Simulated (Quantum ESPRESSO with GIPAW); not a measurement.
# Solid-state NMR of SrZrO3 by GIPAW

Aim: the magnetic shielding of every site in SrZrO3.

Method: DFT, PBEsol, plane-wave PAW (pslibrary 1.0.0 recipes), scalar-relativistic, GIPAW; a patched development version of the program, in Quantum ESPRESSO with GIPAW 8.0dev (patched build).

## (1) The starting structure

The structure is tetragonal, space group I4/mcm (No. 140). Conventional cell: a = 5.770 Å, b = 5.770 Å, c = 8.369 Å, α = 90.00°, β = 90.00°, γ = 90.00°. Zr has 6 O at 2.09 to 2.10 Å nearest. Nearest to Sr lie 12 O at 2.61 to 3.27 Å. Nearest to O lie 2 Zr at 2.09 Å and 4 Sr at 2.88 Å. Nearest to O lie 2 Zr at 2.10 Å and 4 Sr at 2.61 to 3.27 Å. Farther neighbours and most contacts between anions are not listed.

The cell is a computed entry of the Materials Project; it need not be the form that is stable at ambient conditions.

A relaxation of the atoms beforehand (Quantum ESPRESSO with GIPAW) moved none by more than 0.003 Å.

## (2) The SCF step

GIPAW is a response on top of the ground state, so the wavefunctions come first. Their errors pass straight into the induced current, hence the tight threshold. No empty states are asked for: the response is solved without them. The mesh has a spacing of 0.31 Å⁻¹ at most. The PAW files were made with ld1.x from the pslibrary 1.0.0 recipes, with GIPAW reconstruction switched on.

Contents of scf.in:

```
&control
  calculation = 'scf'
  prefix = 'x'
  outdir = './tmp/'
  pseudo_dir = './'
/
&system
  ibrav = 0
  nat = 10
  ntyp = 3
  ecutwfc = 55
  ecutrho = 330
  nbnd = 40
/
&electrons
  conv_thr = 1.0d-10
  mixing_beta = 0.7
  electron_maxstep = 100
/
ATOMIC_SPECIES
  Zr 91.224 Zr.pbesol-spn-kjpaw_psl.1.0.0-gipaw.UPF
  Sr 87.620 Sr.pbesol-spn-kjpaw_psl.1.0.0-gipaw.UPF
  O 15.999 O.pbesol-n-kjpaw_psl.1.0.0-gipaw.UPF
CELL_PARAMETERS angstrom
  -2.88483658 2.88483658 4.18428812
  2.88483658 -2.88483658 4.18428812
  2.88483658 2.88483658 -4.18428812
ATOMIC_POSITIONS crystal
  Zr 0.50000000 0.50000000 -0.00000000
  Zr -0.00000000 -0.00000000 -0.00000000
  Sr 0.25000000 0.75000000 0.50000000
  Sr 0.75000000 0.25000000 0.50000000
  O 0.75000000 0.75000000 -0.00000000
  O 0.25000000 0.25000000 0.00000000
  O 0.80852264 0.30852264 0.11704528
  O 0.30852264 0.19147736 0.50000000
  O 0.69147736 0.80852264 0.50000000
  O 0.19147736 0.69147736 0.88295472
K_POINTS automatic
  5 5 5 0 0 0
```

Command:

```bash
$ mpirun -np 4 pw.x -nk 4 -in scf.in > scf.out
```

The log of the run:

```text
using ibrav=0 with symmetry is DISCOURAGED, use correct ibrav instead

     bravais-lattice index     =            0
     lattice parameter (alat)  =      11.0436  a.u.
     unit-cell volume          =     939.9843 (a.u.)^3
     number of atoms/cell      =           10
     number of atomic types    =            3
     number of electrons       =        80.00
     number of Kohn-Sham states=           40
     kinetic-energy cutoff     =      55.0000  Ry
     charge density cutoff     =     330.0000  Ry
     scf convergence threshold =      1.0E-10
     mixing beta               =       0.7000
     number of iterations used =            8  plain     mixing
     Exchange-correlation= SLA-PW-PSX-PSC
                           (   1   4  10   8   0   0   0)
[...]
Zr               12.00    91.22400     Zr( 1.00)
     Sr               10.00    87.62000     Sr( 1.00)
     O                 6.00    15.99900     O ( 1.00)

     16 Sym. Ops., with inversion, found ( 8 have fractional translation)
[...]
number of k points=    18
[...]
Dense  grid:    95169 G-vectors     FFT dimensions: (  64,  64,  64)

     Smooth grid:    51741 G-vectors     FFT dimensions: (  54,  54,  54)

     Check: negative core charge=   -0.000004

     Initial potential from superposition of free atoms

     starting charge      79.9819, renormalised to      80.0000
     Starting wfcs are   66 randomized atomic wfcs

     Self-consistent Calculation

     iteration #  1     ecut=    55.00 Ry     beta= 0.70
     Davidson diagonalization with overlap
     ethr =  1.00E-02,  avg # of iterations =  1.0

     total energy              =   -1365.32332655 Ry
     estimated scf accuracy    <       3.49504388 Ry

     iteration #  2     ecut=    55.00 Ry     beta= 0.70
     Davidson diagonalization with overlap
     ethr =  4.37E-03,  avg # of iterations =  6.7

     total energy              =   -1366.72629472 Ry
     estimated scf accuracy    <       5.67413469 Ry

     iteration #  3     ecut=    55.00 Ry     beta= 0.70
     Davidson diagonalization with overlap
     ethr =  4.37E-03,  avg # of iterations =  2.1

     total energy              =   -1366.43109053 Ry
     estimated scf accuracy    <       1.20587186 Ry

[...]
total energy              =   -1367.49059804 Ry
[...]
iteration # 45     ecut=    55.00 Ry     beta= 0.70
     Davidson diagonalization with overlap
     ethr =  4.43E-12,  avg # of iterations =  6.7

     total energy              =   -1367.49059804 Ry
     estimated scf accuracy    <          6.1E-10 Ry

     iteration # 46     ecut=    55.00 Ry     beta= 0.70
     Davidson diagonalization with overlap
     ethr =  7.63E-13,  avg # of iterations =  6.6

     End of self-consistent calculation
     [one-electron energies left out]

!    total energy              =   -1367.49059804 Ry
     total all-electron energy =    -27999.385068 Ry
     estimated scf accuracy    <          5.4E-11 Ry

     The total energy is the sum of the following terms:
     one-electron contribution =    -101.50211616 Ry
     hartree contribution      =     100.27137323 Ry
     xc contribution           =    -116.89210968 Ry
     ewald contribution        =    -406.46517328 Ry
     one-center paw contrib.   =    -842.90257216 Ry

     convergence has been achieved in  46 iterations
[...]
JOB DONE.
```

Run time: 4.6 min. Hardware: 4 MPI ranks of Arm Neoverse V1, shared host; peak memory 0.88 GiB; 18 min of CPU time.

It converged in 46 cycles to an estimated accuracy of 5e-11 Ry, on 18 irreducible k-points.

## (3) GIPAW: job nmr

The job finds the current that a weak uniform field induces (applied as a long wave, q_gipaw) and the field that this current makes at each nucleus. On atoms with p or d valence electrons much of the paramagnetic part arises close to the nucleus, where the PAW partial waves rebuild the true states. pawproj makes the reconstruction use the PAW data sets' own projectors.

Contents of nmr.in:

```
&inputgipaw
  job = 'nmr'
  prefix = 'x'
  tmp_dir = './tmp/'
  restart_mode = 'from_scratch'
  verbosity = 'low'
  q_gipaw = 0.01
  spline_ps = .true.
  conv_threshold = 1.0d-11
  use_nmr_macroscopic_shape = .false.
  pawproj(1) = .true.
  pawproj(2) = .true.
  pawproj(3) = .true.
/
```

Command:

```bash
$ mpirun -np 4 gipaw.x -in nmr.in > nmr.out
```

The log of the run:

```text
[banner, memory and clock lines left out]
[a note of our patched build left out]

     Parallelizing q-star over 1 images

     IMPORTANT: XC functional enforced from input :
     Exchange-correlation= PBESOL
                           (   1   4  10   8   0   0   0)
     Any further DFT definition will be discarded
     Please, verify this is what you really want

     Check: negative core charge=   -0.000004
[...]
projs nearly linearly dependent: l=0  n1,n2= 1, 2  s=  0.99376748
[...]
projs nearly linearly dependent: l=0  n1,n2= 1, 2  s=  0.99265140
[...]
alpha_pv=     93.3792 eV

     spline_ps is .false., expect some extrapolation errors

     q-space interpolation up to    66.00 Rydberg

     GIPAW job: nmr
     NMR macroscopic correction: no
[...]
Computing the magnetic susceptibility     isolve=0    ethr=  0.1000E-10
     Starting from scratch
     k-point #    1 of    18      pool #  1    cpu time:       2.0
[...]
End of magnetic susceptibility calculation

     f-sum rule (1st term):
           -83.7849         -0.0000          0.0000
            -0.0000        -83.7849          0.0000
             0.0000          0.0000        -83.7804

     f-sum rule (2nd term):
            -1.1616          0.0000         -0.0000
            -0.0000         -1.1616         -0.0000
            -0.0000         -0.0000         -1.1657

     f-sum rule (should be   -84.9412):
           -84.9465         -0.0000          0.0000
            -0.0000        -84.9465          0.0000
             0.0000          0.0000        -84.9461

[... susceptibilities left out ...]
     Contributions to the NMR chemical shifts: -------------------------------

     Macroscopic shape contribution in ppm:                    0.00
             0.0000          0.0000          0.0000
             0.0000          0.0000          0.0000
             0.0000          0.0000          0.0000

     Core contribution in ppm:

     Atom  1  Zr  pos: (  0.000000  0.000000  0.715992)  core sigma:        3666.73
     Atom  2  Zr  pos: (  0.000000  0.000000  0.000000)  core sigma:        3666.73
     Atom  3  Sr  pos: (  0.493637 -0.000000  0.357996)  core sigma:        3439.71
     Atom  4  Sr  pos: (  0.000000  0.493637  0.357996)  core sigma:        3439.71
     Atom  5  O   pos: (  0.000000 -0.000000  1.073988)  core sigma:         270.50
     Atom  6  O   pos: (  0.000000  0.000000  0.357996)  core sigma:         270.50
     Atom  7  O   pos: ( -0.189041  0.304596  0.715992)  core sigma:         270.50
     Atom  8  O   pos: (  0.189041  0.304596  0.000000)  core sigma:         270.50
     Atom  9  O   pos: (  0.304596  0.189041  0.715992)  core sigma:         270.50
     Atom 10  O   pos: (  0.682678  0.189041  0.000000)  core sigma:         270.50

     Bare contribution in ppm:

     Atom  1  Zr  pos: (  0.000000  0.000000  0.715992)  bare sigma:         -42.41
[...]
Atom  2  Zr  pos: (  0.000000  0.000000  0.000000)  bare sigma:         -42.41
[...]
Atom  3  Sr  pos: (  0.493637 -0.000000  0.357996)  bare sigma:         103.93
[...]
Atom  4  Sr  pos: (  0.000000  0.493637  0.357996)  bare sigma:         103.93
[...]
Atom  5  O   pos: (  0.000000 -0.000000  1.073988)  bare sigma:         -43.30
[...]
Atom  6  O   pos: (  0.000000  0.000000  0.357996)  bare sigma:         -43.30
[...]
Atom  7  O   pos: ( -0.189041  0.304596  0.715992)  bare sigma:         -48.61
[...]
Atom  8  O   pos: (  0.189041  0.304596  0.000000)  bare sigma:         -48.61
[...]
Atom  9  O   pos: (  0.304596  0.189041  0.715992)  bare sigma:         -48.61
[...]
Atom 10  O   pos: (  0.682678  0.189041  0.000000)  bare sigma:         -48.61
[...]
Diamagnetic contribution in ppm:

     Atom  1  Zr  pos: (  0.000000  0.000000  0.715992)  dia sigma:         -27.46
[...]
Atom  2  Zr  pos: (  0.000000  0.000000  0.000000)  dia sigma:         -27.46
[...]
Atom  3  Sr  pos: (  0.493637 -0.000000  0.357996)  dia sigma:         -26.15
[...]
Atom  4  Sr  pos: (  0.000000  0.493637  0.357996)  dia sigma:         -26.15
[...]
Atom  5  O   pos: (  0.000000 -0.000000  1.073988)  dia sigma:          17.41
[...]
Atom  6  O   pos: (  0.000000  0.000000  0.357996)  dia sigma:          17.41
[...]
Atom  7  O   pos: ( -0.189041  0.304596  0.715992)  dia sigma:          17.46
[...]
Atom  8  O   pos: (  0.189041  0.304596  0.000000)  dia sigma:          17.46
[...]
Atom  9  O   pos: (  0.304596  0.189041  0.715992)  dia sigma:          17.46
[...]
Atom 10  O   pos: (  0.682678  0.189041  0.000000)  dia sigma:          17.46
[...]
Paramagnetic contribution in ppm:

     Atom  1  Zr  pos: (  0.000000  0.000000  0.715992)  para sigma:       -3116.15
[...]
Atom  2  Zr  pos: (  0.000000  0.000000  0.000000)  para sigma:       -3116.15
[...]
Atom  3  Sr  pos: (  0.493637 -0.000000  0.357996)  para sigma:       -1429.47
[...]
Atom  4  Sr  pos: (  0.000000  0.493637  0.357996)  para sigma:       -1429.47
[...]
Atom  5  O   pos: (  0.000000 -0.000000  1.073988)  para sigma:        -162.77
[...]
Atom  6  O   pos: (  0.000000  0.000000  0.357996)  para sigma:        -162.77
[...]
Atom  7  O   pos: ( -0.189041  0.304596  0.715992)  para sigma:        -176.27
[...]
Atom  8  O   pos: (  0.189041  0.304596  0.000000)  para sigma:        -176.27
[...]
Atom  9  O   pos: (  0.304596  0.189041  0.715992)  para sigma:        -176.27
[...]
Atom 10  O   pos: (  0.682678  0.189041  0.000000)  para sigma:        -176.27
[...]
Paramagnetic US occ-occ contribution in ppm:

     Atom  1  Zr  pos: (  0.000000  0.000000  0.715992)  para_oo sigma:         -13.98
[...]
Atom  2  Zr  pos: (  0.000000  0.000000  0.000000)  para_oo sigma:         -13.98
[...]
Atom  3  Sr  pos: (  0.493637 -0.000000  0.357996)  para_oo sigma:          -2.67
[...]
Atom  4  Sr  pos: (  0.000000  0.493637  0.357996)  para_oo sigma:          -2.67
[...]
Atom  5  O   pos: (  0.000000 -0.000000  1.073988)  para_oo sigma:           0.85
[...]
Atom  6  O   pos: (  0.000000  0.000000  0.357996)  para_oo sigma:           0.85
[...]
Atom  7  O   pos: ( -0.189041  0.304596  0.715992)  para_oo sigma:           0.88
[...]
Atom  8  O   pos: (  0.189041  0.304596  0.000000)  para_oo sigma:           0.88
[...]
Atom  9  O   pos: (  0.304596  0.189041  0.715992)  para_oo sigma:           0.88
[...]
Atom 10  O   pos: (  0.682678  0.189041  0.000000)  para_oo sigma:           0.88
[...]
Paramagnetic US L_R Q_R contribution in ppm:

     Atom  1  Zr  pos: (  0.000000  0.000000  0.715992)  para_lq sigma:        1009.55
[...]
Atom  2  Zr  pos: (  0.000000  0.000000  0.000000)  para_lq sigma:        1009.55
[...]
Atom  3  Sr  pos: (  0.493637 -0.000000  0.357996)  para_lq sigma:         803.07
[...]
Atom  4  Sr  pos: (  0.000000  0.493637  0.357996)  para_lq sigma:         803.07
[...]
Atom  5  O   pos: (  0.000000 -0.000000  1.073988)  para_lq sigma:        -213.48
[...]
Atom  6  O   pos: (  0.000000  0.000000  0.357996)  para_lq sigma:        -213.48
[...]
Atom  7  O   pos: ( -0.189041  0.304596  0.715992)  para_lq sigma:        -212.80
[...]
Atom  8  O   pos: (  0.189041  0.304596  0.000000)  para_lq sigma:        -212.80
[...]
Atom  9  O   pos: (  0.304596  0.189041  0.715992)  para_lq sigma:        -212.80
[...]
Atom 10  O   pos: (  0.682678  0.189041  0.000000)  para_lq sigma:        -212.80
[...]
Total NMR chemical shifts in ppm: ---------------------------------------
     (adopting the Simpson convention for anisotropy and asymmetry)-----------

     Atom  1  Zr  pos: (  0.000000  0.000000  0.715992)  Total sigma:        1476.28
          1480.1473         -5.7875          0.0000
             5.7875       1480.1473          0.0000
             0.0000          0.0000       1468.5329

     Zr      1    anisotropy:    -11.61    eta:    0.0000
[...]
Atom  2  Zr  pos: (  0.000000  0.000000  0.000000)  Total sigma:        1476.28
[... its tensor is left out ...]
     Atom  3  Sr  pos: (  0.493637 -0.000000  0.357996)  Total sigma:        2888.42
          2875.8550         -0.0000         -0.0000
            -0.0000       2875.8550         -0.0000
            -0.0000         -0.0000       2913.5568

     Sr      3    anisotropy:     37.70    eta:    0.0000
[...]
Atom  4  Sr  pos: (  0.000000  0.493637  0.357996)  Total sigma:        2888.42
[... its tensor is left out ...]
     Atom  5  O   pos: (  0.000000 -0.000000  1.073988)  Total sigma:        -130.78
          -227.3534         -0.0000          0.0000
             0.0000       -227.3534         -0.0000
            -0.0000          0.0000         62.3584

     O       5    anisotropy:    289.71    eta:    0.0000
[...]
Atom  6  O   pos: (  0.000000  0.000000  0.357996)  Total sigma:        -130.78
[... its tensor is left out ...]
     Atom  7  O   pos: ( -0.189041  0.304596  0.715992)  Total sigma:        -148.84
          -103.8605       -155.3647         -0.0000
          -155.3647       -103.8605          0.0000
            -0.0000          0.0000       -238.8128

     O       7    anisotropy:    300.52    eta:    0.1019
[...]
Atom  8  O   pos: (  0.189041  0.304596  0.000000)  Total sigma:        -148.84
[... its tensor is left out ...]
     Atom  9  O   pos: (  0.304596  0.189041  0.715992)  Total sigma:        -148.84
[... its tensor is left out ...]
     Atom 10  O   pos: (  0.682678  0.189041  0.000000)  Total sigma:        -148.84
[... its tensor is left out ...]
```

The job ended after 27 min (4 MPI ranks; peak memory 0.49 GiB; 1.8 h of CPU time).

The f-sum rule is met to 0.0053 of 84.9 (0.006 %). Converged shieldings require that this miss be small, but a small miss does not prove them.

From the symmetric part of each tensor, with principal values σ11 ≤ σ22 ≤ σ33: σ_iso is their mean, the span is σ33 − σ11 and the skew 3(σ_iso − σ22)/span. (gipaw.x prints an anisotropy in another convention.)

```csv
site,atom no.,atoms in cell,σ_iso (ppm),span (ppm),skew
Zr,1,2,1476,12,-1.00
Sr,3,2,2888,38,1.00
O(1),5,2,-130.8,289.7,1.00
O(2),7,4,-148.8,310.7,0.87
```

The macroscopic shape term is switched off. For a spherical sample the valence susceptibility of this run would add about 6 ppm to every site, a rough estimate, since the susceptibility converges slowly and lacks part of the PAW terms. Differences within the crystal don't depend on it, but shieldings of different compounds can't be compared to better than a few ppm without it.

An axis of order three or more runs through Zr, Sr and O(1), so two principal values coincide and the skew is ±1. In this run the largest span is that of O(2) (site symmetry m2m), with principal values -259.2, -238.8 and 51.5 ppm.

17O, 91Zr and 87Sr also have a quadrupolar coupling here. It is not given: on PAW files the efg job of this gipaw.x leaves out the augmentation charge of neighbouring atoms and can miss by tens of per cent.

## (4) Sites, surroundings and shifts

Covalently bonded atoms count as neighbours within 1.18 times the sum of their radii. Otherwise a cation's neighbours lie within 1.2 times its shortest bond (1.3 for large cations, each anion's radius taken off where they differ), and an anion's are the cations that count it.

```csv
site,atom no.,atoms in cell,surroundings,bonds (Å),σ_iso (ppm)
Zr,1,2,ZrO6,2.094,1476
Sr,3,2,SrO12,2.61 to 3.27,2888
O(1),5,2,bound to Zr2Sr4,2.09 to 2.88,-130.8
O(2),7,4,bound to Zr2Sr4,2.10 to 3.27,-148.8
```

The 2 O sites spread over 18.1 ppm in shielding, from O(2) (least shielded) to O(1).

## (5) What came out

| Item | Value |
| --- | --- |
| 17O shielding without shape term | -148.8, -130.8 ppm |
| 91Zr shielding without shape term | 1476 ppm |
| 87Sr shielding without shape term | 2888 ppm |

17O has 2 sites, in the ratio 2:1: O(2) (bound to Zr2Sr4) at a shielding of -148.8 and O(1) (bound to Zr2Sr4) at a shielding of -130.8 ppm, shape term left out. A shift needs a reference, δ = σ_ref − σ, fixed on measured compounds; for 17O of this kind at this level too few were at hand, or they scattered too widely about a line, so none is given. No sound run at another cutoff or mesh is at hand, so convergence rests on the f-sum rule and on experience with these files. The scalar-relativistic files are used with non-relativistic response operators, which weighs most on the heavy atoms' own shieldings. This build of gipaw.x prints that it is not audited and that its numbers are no references by themselves. It also reports spline_ps as false although the input sets it; why was not traced.

[Banner, clock, file and message-heading lines were taken out of the pw.x and gipaw.x logs.]

[Logs are printed without paths, hosts, clocks, repeated set-up lines and the standing remarks that a program may print on its own settings, such as how far it seeks lower states.]

[Hosts, paths, dates, database ids (printed as entryN), source tags and the programs' standing remarks are cut or masked in the printed files.]

[Where no reference line passes its bar on scatter, no shift is given, so a measured shift of this compound may stand uncompared.]
